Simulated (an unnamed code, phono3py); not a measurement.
**CaO (Lime, Fm-3m): solver, mesh and scattering choices in phono3py**

The structure is cubic, space group Fm-3m (No. 225). Conventional cell: a = 4.795 Å, b = 4.795 Å, c = 4.795 Å, α = 90.00°, β = 90.00°, γ = 90.00°. Ca has 6 O at 2.40 Å nearest. Nearest to O lie 6 Ca at 2.40 Å. Farther neighbours and most contacts between anions are not listed.

```
Ca O
1.0
     0.00000    2.39772    2.39772
     2.39772    0.00000    2.39772
     2.39772    2.39772    0.00000
Ca O
1 1
Direct
  0.00000 0.00000 0.00000
  0.50000 0.50000 0.50000
```

```
method                                           : DFT r2SCAN, scalar-relativistic, plane waves, PAW; PAW set soft_1; phono3py on the unnamed code's force constants (and 1 further level or step)
program                                          : the unnamed code and phono3py 4.10.0
settings of one run                              : third order supercell 3×3×3, 6×6×6 supercell, pair cutoff 4.303 Å, dipole term on, q-mesh of the transport sums 23×23×23, isotopes natural, solver RTA, delta function tetrahedron
notes                                            : The last step of the mesh series (21 to 25) moves κ at 300 K by -1.0 %, while the coarsest mesh gives 88 % of the densest value. A measured thermal conductivity near room temperature is 27 W/m/K (arXiv:1611.05714); the calculated 31.7 W/m/K differs by +17 %. Four-phonon, defect and boundary scattering, which are left out, would lower the calculated value; thermal expansion is left out too.
κ at 300 K, RTA, natural isotopes, mesh 23×23×23 : 30.0 W/m/K
κ at 300 K, RTA, pure, mesh 23×23×23             : 31.8 W/m/K
κ at 300 K, LBTE, mesh 19×19×19                  : 31.7 W/m/K
κ at 300 K, with coherences, mesh 23×23×23       : 30.1 W/m/K
κ at 300 K, no dipole term, mesh 23×23×23        : 30.2 W/m/K
```

On these constants κ of CaO (Lime) at 300 K is 30.0 W/(m K) in the base run, by relaxation time; smearing and coherences move that between 29.9 and 30.1. The full solution gives 31.7 W/(m K) (phono3py, mesh 19×19×19). On the same constants and mesh the unnamed code's figure, which includes its coherence part, and phono3py's, which doesn't, differ by up to 2 %; with phono3py's own coherence part added, which is defined differently, the largest difference is 0.065 %.

Wall times in the study that this comes from, which may hold more runs than are used here (r2SCAN, CaO, 2 atoms in the unit cell, third-order supercell 3×3×3), on shared hosts:

| program | run | k-mesh | cutoff | q-mesh | supercell | dense mesh | hardware | runs | wall time |
| --- | --- | --- | --- | --- | --- | --- | --- | --- | --- |
| unnamed code | finite-displacement phonons and thermal conductivity | 12×12×12 | 500 eV | 6×6×6 | – | 23×23×23 | 1 × NVIDIA GB200 (shared by up to 2 runs) with 18 threads of Arm Neoverse V2 | 1 | 14 min |
| phono3py | three-phonon scattering from given force constants | – | – | – | 6×6×6 | 23×23×23 | 8 threads of Arm Neoverse V2 | 9 | 62 to 77 s each |
| phono3py | three-phonon scattering from given force constants (altered settings) | – | – | – | 6×6×6 | 5×5×5 | 8 threads of Arm Neoverse V2 | 1 | 2.9 s |
| phono3py | three-phonon scattering from given force constants (altered settings) | – | – | – | 6×6×6 | 7×7×7 | 8 threads of Arm Neoverse V2 | 1 | 3 s |
| phono3py | three-phonon scattering from given force constants (altered settings) | – | – | – | 6×6×6 | 11×11×11 | 8 threads of Arm Neoverse V2 | 1 | 4.2 s |
| phono3py | three-phonon scattering from given force constants | – | – | – | 6×6×6 | 15×15×15 | 8 threads of Arm Neoverse V2 | 1 | 9.2 s |
| phono3py | three-phonon scattering from given force constants | – | – | – | 6×6×6 | 21×21×21 | 8 threads of Arm Neoverse V2 | 1 | 45 s |
| phono3py | three-phonon scattering from given force constants | – | – | – | 6×6×6 | 25×25×25 | 8 threads of Arm Neoverse V2 | 2 | 2.9 s to 2 min each |
| phono3py | three-phonon scattering from given force constants | – | – | – | 6×6×6 | 19×19×19 | 8 threads of Arm Neoverse V2 | 1 | 5.2 min |
| phono3py | three-phonon scattering from given force constants (altered settings) | – | – | – | 6×6×6 | 23×23×23 | 8 threads of Arm Neoverse V2 | 1 | 62 s |

Each time is that of one step. Some steps read the files of earlier runs, which need not all be listed here.

[Logs are printed without paths, hosts, clocks, repeated set-up lines and the standing remarks that a program may print on its own settings, such as how far it seeks lower states.]

[Hosts, paths, dates, database ids (printed as entryN), source tags and the programs' standing remarks are cut or masked in the printed files.]

[A step with changed settings may run another functional than the one named; its input shows which.]
